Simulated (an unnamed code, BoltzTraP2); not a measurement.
# AlGaAs2: deformation potentials from strained cells

Wanted: volume and shear deformation potentials of AlGaAs2, with elastic constants from the same runs. The cell was relaxed beforehand at this level; its volume lies 0.2 % under that of the starting entry.

Calculated with the unnamed code; DFT PBEsol, scalar-relativistic, plane waves, PAW.

## Step 1: Set-up

The structure is trigonal, space group R3m (No. 160). Conventional cell: a = 4.009 Å, b = 4.009 Å, c = 19.631 Å, α = 90.00°, β = 90.00°, γ = 120.00°. Nearest to Al lie 4 As at 2.45 to 2.46 Å. Ga has 4 As at 2.45 to 2.46 Å nearest. Nearest to As lie 3 Ga at 2.46 Å and 1 Al at 2.46 Å. Nearest to As lie 3 Al at 2.45 Å and 1 Ga at 2.45 Å. Farther neighbours are not listed.

## Step 2: Tight relaxation

The runs that follow take small differences, which need a base closer to rest than an ordinary relaxation gives.

Contents of input.yaml:

```yaml
crystal:
  lattice:
    - [2.0043353415, 1.157203549, 6.5435351896]
    - [-2.0043353415, 1.157203549, 6.5435351896]
    - [0.0, -2.3144070979, 6.5435351896]
  atoms:
    - { symbol: Al, position: [0.0002337188, 0.0002337188, 0.0002337188] }
    - { symbol: Ga, position: [0.4998723438, 0.4998723438, 0.4998723438] }
    - { symbol: As, position: [0.8749939732, 0.8749939732, 0.8749939732] }
    - { symbol: As, position: [0.3748989641, 0.3748989641, 0.3748989641] }
kpoints:
  mp_grid: { grid: [9, 9, 9] }
hamiltonian:
  xc: pbesol
scf:
  occupations: { method: fixed }
output:
  forces: true
  stress: true
  eigenvalues: true
  write_density: true
  write_potential: true
  elf: true
  volumetric_format: npy
relax:
  adjacent_minimum: "off"
  f_tol: 0.001
  max_steps: 60
  cell: { stress_tol: 0.01 }
```

Launch:

```console
$ dft run input.yaml --threads 2 --pin off --max-ram 5120MiB --backend cpu --events-out ev --progress --plain --runs-dir out
```

Numbers of over 12 decimals in the logs are rounded to 6 here.

The log of the run:

```text
[...]
cell:  # Å, volume = 91.0428 Å³
    - [2.004105, 1.157070, 6.543560]
    - [-2.004105, 1.157070, 6.543560]
    - [0, -2.314141, 6.543560]
  atoms:
    - { symbol: Al, position: [0.000247281, 0.000247281, 0.000247281] }
    - { symbol: Ga, position: [0.499853, 0.499853, 0.499853] }
    - { symbol: As, position: [0.875010, 0.875010, 0.875010] }
    - { symbol: As, position: [0.374888, 0.374888, 0.374888] }
[key lines of the parts left out:]
SCF converged after 5 iterations
Free energy (F): -13895.289112 eV
Fermi energy:    7.096759 eV
P = ⅓ Tr σ = -0.0005 GPa (-0.005 kbar)
```

It took 11 s on 2 threads of AMD EPYC 9R45, shared host; peak memory 0.56 GiB; 22 s of CPU time.

Little changed from the start: no atom moved by 0.005 Å and no cell edge by 0.1 %.

This step gave:

* free energy: -13895.2891 eV
* pressure: -4.80e-4 GPa
* energy per atom: -3473.8223 eV
* volume per atom: 22.76 Å³
* VBM k: 0, 0, 0
* CBM k: 0, 0, 0
* gap on the ground-state mesh: 0.8188 eV
* direct gap on the ground-state mesh: 0.8188 eV

## Step 3: Effective masses

The curvature is taken from levels at small steps around each extremum, in 13 directions and at two step lengths.

Contents of input.yaml:

```yaml
crystal:
  lattice:
    - [2.0041045157, 1.1570702816, 6.5435603347]
    - [-2.0041045157, 1.1570702816, 6.5435603347]
    - [0.0, -2.3141405632, 6.5435603347]
  atoms:
    - { symbol: Al, position: [0.0002472811, 0.0002472811, 0.0002472811] }
    - { symbol: Ga, position: [0.4998532641, 0.4998532641, 0.4998532641] }
    - { symbol: As, position: [0.8750102803, 0.8750102803, 0.8750102803] }
    - { symbol: As, position: [0.3748881744, 0.3748881744, 0.3748881744] }
kpoints:
  mp_grid: { grid: [9, 9, 9] }
hamiltonian:
  xc: pbesol
scf:
  occupations: { method: gaussian, width: 0.01 }
  n_extra_bands: 10
output:
  eigenvalues: true
  eigenstates:
    kpoints:
      - [0.0, 0.0, 0.0]
      - [0.002551705, -0.002551705, 0.0]
      - [0.001473228, 0.001473228, -0.002946455]
      - [0.00833152, 0.00833152, 0.00833152]
      - [0.002846057, -0.000762599, -0.002083459]
      - [0.000762599, -0.002846057, 0.002083459]
      - [0.007695602, 0.004086946, 0.005891274]
      - [-0.004086946, -0.007695602, -0.005891274]
      [... 151 more points cut here ...]
checkpoint:
  read: start.run
  write: ck
  compress: false
  write_wavefunctions: false
  write_every: 100000
```

The log of the run:

```text
Warning: checkpoint.read: basis.xc_grid differs: saved 2, current 1 (points along each axis for each point of the dense box; where the key is left out runs that use forces, runs that use the stress, dielectric runs by a finite field, finite-displacement phonons, runs of phonons.displacement_patterns under a GGA or a meta-GGA, phonons by method: dfpt, dielectric runs by the response, runs on support functions, runs on [...]
[...]
--- Band table (eV; the first three rows and the last of 85) ---
  k-point 0: bands = [... 19 lower, 6.0945, 7.0737, 7.0968, 7.0968, 7.9156, 8.9499, 11.0657, 11.0680, ... 6 higher]
  k-point 1: bands = [... 19 lower, 5.8188, 5.9421, 6.8054, 6.8718, 8.9955, 9.7228, 10.8316, 11.4342, ... 6 higher]
  k-point 2: bands = [... 19 lower, 4.2508, 5.6205, 6.2264, 6.2807, 9.5763, 10.0960, 10.7042, 12.2680, ... 6 higher]
  k-point 84: bands = [... 19 lower, 5.4487, 6.0336, 6.0646, 6.6352, 9.5098, 10.0717, 11.0466, 11.7906, ... 6 higher]
[key lines of the parts left out:]
SCF converged after 3 iterations
Free energy (F): -13895.289119 eV
Fermi energy:    7.506215 eV
```

Wall time 6.7 s (2 threads); peak memory 0.56 GiB.

Numbers from this step:

```yaml
gap: 0.8188 eV
least_direct_gap_at_the_extrema: 0.8188 eV
```

Principal masses from central differences at 0.008 and 0.03 1/Å; none where several bands meet, where no mass tensor could be fitted or where the gap at the point is too small for a parabola. Band extrema:

| band | point | k1 | k2 | k3 | valleys in the zone | degeneracy | E - E_VBM (eV) | direct gap there (eV) | m1 (m_e) | m2 (m_e) | m3 (m_e) | DOS mass of one valley (m_e) | conductivity mass (m_e) | non-parabolicity (1/eV) |
| --- | --- | --- | --- | --- | --- | --- | --- | --- | --- | --- | --- | --- | --- | --- |
| conduction | Γ | 0 | 0 | 0 | 1 | 1 | 0.8188 | 0.8188 | 0.0539 | 0.0539 | 0.0794 | 0.0613 | 0.0603 | 1.3 |
| conduction | F | 0 | -0.5 | -0.5 | 3 | 1 | 1.219 | 2.203 | 0.151 | 0.185 | 1.19 | 0.322 | 0.233 | - |
| valence | Γ | 0 | 0 | 0 | 1 | 2 | 0 | 0.8188 | - | - | - | - | - | - |

The refined gap is 0.819 eV, within a few meV of the value on the ground-state mesh.

## Step 4: Strained cell: uniform, +0.5 %

Uniform scaling of the cell gives the volume potentials and the stiffness against it.

The cell differs from the one that the last finished run ended in (a 6.941 → 6.975 Å, b 6.941 → 6.975 Å, c 6.941 → 6.975 Å).

Contents of input.yaml:

```yaml
crystal:
  lattice:
    - [2.0141250383, 1.162855633, 6.5762781364]
    - [-2.0141250383, 1.162855633, 6.5762781364]
    - [0.0, -2.325711266, 6.5762781364]
  atoms:
    - { symbol: Al, position: [0.0002472811, 0.0002472811, 0.0002472811] }
    - { symbol: Ga, position: [0.4998532641, 0.4998532641, 0.4998532641] }
    - { symbol: As, position: [0.8750102803, 0.8750102803, 0.8750102803] }
    - { symbol: As, position: [0.3748881744, 0.3748881744, 0.3748881744] }
kpoints:
  mp_grid: { grid: [6, 6, 6] }
hamiltonian:
  xc: pbesol
scf:
  occupations: { method: gaussian, width: 0.01 }
  n_extra_bands: 8
output:
  forces: true
  stress: true
  eigenvalues: true
  eigenstates:
    kpoints:
      - [0.0, 0.0, 0.0]
      - [0.0, 0.5, 0.5]
      - [0.5, 0.0, 0.5]
      - [0.5, 0.5, 0.0]
      - [0.0, 0.0, 0.0]
  write_potential: true
  volumetric_format: npy
relax:
  adjacent_minimum: "off"
  f_tol: 0.002
  max_steps: 30
```

The log of the run:

```text
[...]
--- Relaxed structure (2 steps of the walk, 2 accepted, 0 SCFs on fresh bases) ---
  F+E_penalty+E_count = -13895.26687578 eV   max|allowed force component| = 1.368e-3 eV/Å
  atoms:
    - { symbol: Al, position: [0.000259871, 0.000259871, 0.000259871] }
    - { symbol: Ga, position: [0.499851, 0.499851, 0.499851] }
    - { symbol: As, position: [0.875028, 0.875028, 0.875028] }
    - { symbol: As, position: [0.374861, 0.374861, 0.374861] }
[key lines of the parts left out:]
SCF converged after 4 iterations
Free energy (F): -13895.266876 eV
Fermi energy:    7.284911 eV
P = ⅓ Tr σ = -1.0262 GPa (-10.262 kbar)
```

Run time: 2.8 s. Hardware: 2 threads; peak memory 0.47 GiB; 5.3 s of CPU time.

Hardly anything moved in the relaxation; the energy changed by under 0.2 meV an atom.

From the run's Fermi level; bands 1 to 23 are filled. Levels at the listed points:

| k1 | k2 | k3 | band 21 (eV) | band 22 (eV) | band 23 (eV) | band 24 (eV) | band 25 (eV) | band 26 (eV) |
| --- | --- | --- | --- | --- | --- | --- | --- | --- |
| 0 | 0 | 0 | -0.3885 | -0.3647 | -0.3647 | 0.3646 | 1.412 | 3.585 |
| 0 | 0.5 | 0.5 | -2.748 | -1.335 | -1.334 | 0.8299 | 1.029 | 1.739 |
| 0.5 | 0 | 0.5 | -2.748 | -1.335 | -1.334 | 0.8299 | 1.029 | 1.739 |
| 0.5 | 0.5 | 0 | -2.748 | -1.335 | -1.334 | 0.8299 | 1.029 | 1.739 |
| 0 | 0 | 0 | -0.3885 | -0.3647 | -0.3647 | 0.3646 | 1.412 | 3.585 |

The pressure is -1.03 GPa.

## Step 5: Strained cell: uniform, -0.5 %

The opposite sign, so that central differences cancel the even orders.

The cell differs from the one that the last finished run ended in (a 6.975 → 6.906 Å, b 6.975 → 6.906 Å, c 6.975 → 6.906 Å).

Edit input.yaml of step 4 so:

```diff
@@ -2,5 +2,5 @@
   lattice:
-    - [2.0141250383, 1.162855633, 6.5762781364]
-    - [-2.0141250383, 1.162855633, 6.5762781364]
-    - [0.0, -2.325711266, 6.5762781364]
+    - [1.9940839931, 1.1512849302, 6.5108425331]
+    - [-1.9940839931, 1.1512849302, 6.5108425331]
+    - [0.0, -2.3025698604, 6.5108425331]
   atoms:
```

The log of the run:

```text
[...]
Crystal: 4 atoms, lattice volume = 89.684 Å³
Basis set: ecut = 420 eV, 1779 PW (Γ), FFT grids on a1−a2, a2, −a2+a3, exchange–correlation on 54×96×54 points (8 copies of the dense FFT grid, shifted against one another)
Bands: 31, of which v1, the nominal top of the filled ones, is band 23 counted from 1 (22 counted from 0)
Symmetry: 6 space group operations
[...]
--- Relaxed structure (2 steps of the walk, 2 accepted, 0 SCFs on fresh bases) ---
  F+E_penalty+E_count = -13895.26674133 eV   max|allowed force component| = 5.538e-4 eV/Å
  atoms:
    - { symbol: Al, position: [0.000244994, 0.000244994, 0.000244994] }
    - { symbol: Ga, position: [0.499862, 0.499862, 0.499862] }
    - { symbol: As, position: [0.875009, 0.875009, 0.875009] }
    - { symbol: As, position: [0.374882, 0.374882, 0.374882] }
[key lines of the parts left out:]
SCF converged after 3 iterations
Free energy (F): -13895.266741 eV
Fermi energy:    7.737763 eV
P = ⅓ Tr σ = 1.1007 GPa (11.007 kbar)
```

Run time: 2.6 s. Hardware: 2 threads; peak memory 0.46 GiB; 5 s of CPU time.

Hardly anything moved in the relaxation; the energy changed by under 0.2 meV an atom.

From the run's Fermi level; bands 1 to 23 are filled. Levels at the listed points:

| k1 | k2 | k3 | band 21 (eV) | band 22 (eV) | band 23 (eV) | band 24 (eV) | band 25 (eV) | band 26 (eV) |
| --- | --- | --- | --- | --- | --- | --- | --- | --- |
| 0 | 0 | 0 | -0.4762 | -0.4523 | -0.4523 | 0.4523 | 1.474 | 3.527 |
| 0 | 0.5 | 0.5 | -2.921 | -1.456 | -1.454 | 0.7765 | 0.9156 | 1.68 |
| 0.5 | 0 | 0.5 | -2.921 | -1.456 | -1.454 | 0.7765 | 0.9156 | 1.68 |
| 0.5 | 0.5 | 0 | -2.921 | -1.456 | -1.454 | 0.7765 | 0.9156 | 1.68 |
| 0 | 0 | 0 | -0.4762 | -0.4523 | -0.4523 | 0.4523 | 1.474 | 3.527 |

The pressure is 1.10 GPa.

## Step 6: Strained cell: along x, +0.5 %

A stretch along x gives the potentials and stresses for that axis.

Edit input.yaml of step 5 so:

```diff
@@ -2,5 +2,5 @@
   lattice:
-    - [1.9940839931, 1.1512849302, 6.5108425331]
-    - [-1.9940839931, 1.1512849302, 6.5108425331]
-    - [0.0, -2.3025698604, 6.5108425331]
+    - [2.0141250383, 1.1570702816, 6.5435603347]
+    - [-2.0141250383, 1.1570702816, 6.5435603347]
+    - [0.0, -2.3141405632, 6.5435603347]
   atoms:
```

The log of the run:

```text
[...]
Crystal: 4 atoms, lattice volume = 91.498 Å³
Basis set: ecut = 420 eV, 1779 PW (Γ), FFT grids on a1−a2, a2, −a2+a3, exchange–correlation on 54×96×54 points (8 copies of the dense FFT grid, shifted against one another)
Bands: 31, of which v1, the nominal top of the filled ones, is band 23 counted from 1 (22 counted from 0)
Symmetry: 2 space group operations
[...]
--- Relaxed structure (3 steps of the walk, 3 accepted, 0 SCFs on fresh bases) ---
  F+E_penalty+E_count = -13895.27053580 eV   max|allowed force component| = 7.497e-4 eV/Å
  atoms:
    - { symbol: Al, position: [4.631112296922345e-5, 4.631112296922345e-5, 0.000846697] }
    - { symbol: Ga, position: [0.499710, 0.499710, 0.500336] }
    - { symbol: As, position: [0.875205, 0.875205, 0.874490] }
    - { symbol: As, position: [0.375038, 0.375038, 0.374327] }
[key lines of the parts left out:]
SCF converged after 4 iterations
Free energy (F): -13895.270536 eV
Fermi energy:    7.434943 eV
P = ⅓ Tr σ = -0.3509 GPa (-3.509 kbar)
```

It took 7.1 s on 2 threads; peak memory 0.53 GiB; 14 s of CPU time.

Hardly anything moved in the relaxation; the energy changed by under 0.2 meV an atom.

From the run's Fermi level; bands 1 to 23 are filled. Levels at the listed points:

| k1 | k2 | k3 | band 21 (eV) | band 22 (eV) | band 23 (eV) | band 24 (eV) | band 25 (eV) | band 26 (eV) |
| --- | --- | --- | --- | --- | --- | --- | --- | --- |
| 0 | 0 | 0 | -0.4186 | -0.4051 | -0.3838 | 0.3838 | 1.416 | 3.543 |
| 0 | 0.5 | 0.5 | -2.8 | -1.366 | -1.361 | 0.8313 | 0.9944 | 1.729 |
| 0.5 | 0 | 0.5 | -2.8 | -1.366 | -1.361 | 0.8313 | 0.9944 | 1.729 |
| 0.5 | 0.5 | 0 | -2.788 | -1.404 | -1.37 | 0.8098 | 0.9601 | 1.704 |
| 0 | 0 | 0 | -0.4186 | -0.4051 | -0.3838 | 0.3838 | 1.416 | 3.543 |

## Step 7: Strained cell: along x, -0.5 %

The same strain reversed: the difference of the two runs gives the linear term.

The cell differs from the one that the last finished run ended in (γ 33.7 → 33.4°; other edges change by under 0.2 %).

Edit input.yaml of step 6 so:

```diff
@@ -2,4 +2,4 @@
   lattice:
-    - [2.0141250383, 1.1570702816, 6.5435603347]
-    - [-2.0141250383, 1.1570702816, 6.5435603347]
+    - [1.9940839931, 1.1570702816, 6.5435603347]
+    - [-1.9940839931, 1.1570702816, 6.5435603347]
     - [0.0, -2.3141405632, 6.5435603347]
```

The log of the run:

```text
[...]
Crystal: 4 atoms, lattice volume = 90.588 Å³
Basis set: ecut = 420 eV, 1779 PW (Γ), FFT grids on a1−a2, a2, −a2+a3, exchange–correlation on 54×96×54 points (8 copies of the dense FFT grid, shifted against one another)
Bands: 31, of which v1, the nominal top of the filled ones, is band 23 counted from 1 (22 counted from 0)
Symmetry: 2 space group operations
[...]
--- Relaxed structure (3 steps of the walk, 3 accepted, 0 SCFs on fresh bases) ---
  F+E_penalty+E_count = -13895.27025395 eV   max|allowed force component| = 3.184e-4 eV/Å
  atoms:
    - { symbol: Al, position: [0.000459084, 0.000459084, -0.000355402] }
    - { symbol: Ga, position: [0.500017, 0.500017, 0.499367] }
    - { symbol: As, position: [0.874819, 0.874819, 0.875552] }
    - { symbol: As, position: [0.374704, 0.374704, 0.375435] }
[key lines of the parts left out:]
SCF converged after 4 iterations
Free energy (F): -13895.270254 eV
Fermi energy:    7.602030 eV
P = ⅓ Tr σ = 0.3583 GPa (3.583 kbar)
```

It took 7 s on 2 threads; peak memory 0.53 GiB; 14 s of CPU time.

Hardly anything moved in the relaxation; the energy changed by under 0.2 meV an atom.

From the run's Fermi level; bands 1 to 23 are filled. Levels at the listed points:

| k1 | k2 | k3 | band 21 (eV) | band 22 (eV) | band 23 (eV) | band 24 (eV) | band 25 (eV) | band 26 (eV) |
| --- | --- | --- | --- | --- | --- | --- | --- | --- |
| 0 | 0 | 0 | -0.4775 | -0.4511 | -0.4149 | 0.4149 | 1.449 | 3.502 |
| 0 | 0.5 | 0.5 | -2.885 | -1.446 | -1.442 | 0.7659 | 0.9259 | 1.671 |
| 0.5 | 0 | 0.5 | -2.885 | -1.446 | -1.442 | 0.7659 | 0.9259 | 1.671 |
| 0.5 | 0.5 | 0 | -2.842 | -1.438 | -1.4 | 0.7799 | 0.9652 | 1.699 |
| 0 | 0 | 0 | -0.4775 | -0.4511 | -0.4149 | 0.4149 | 1.449 | 3.502 |

(Part 1 of 2 ends here.)

[Launcher and loader lines and one remark on files are left out of these logs.]

[Logs are printed without paths, hosts, clocks, repeated set-up lines and the standing remarks that a program may print on its own settings, such as how far it seeks lower states.]

[Hosts, paths, dates, database ids (printed as entryN), source tags and the programs' standing remarks are cut or masked in the printed files.]
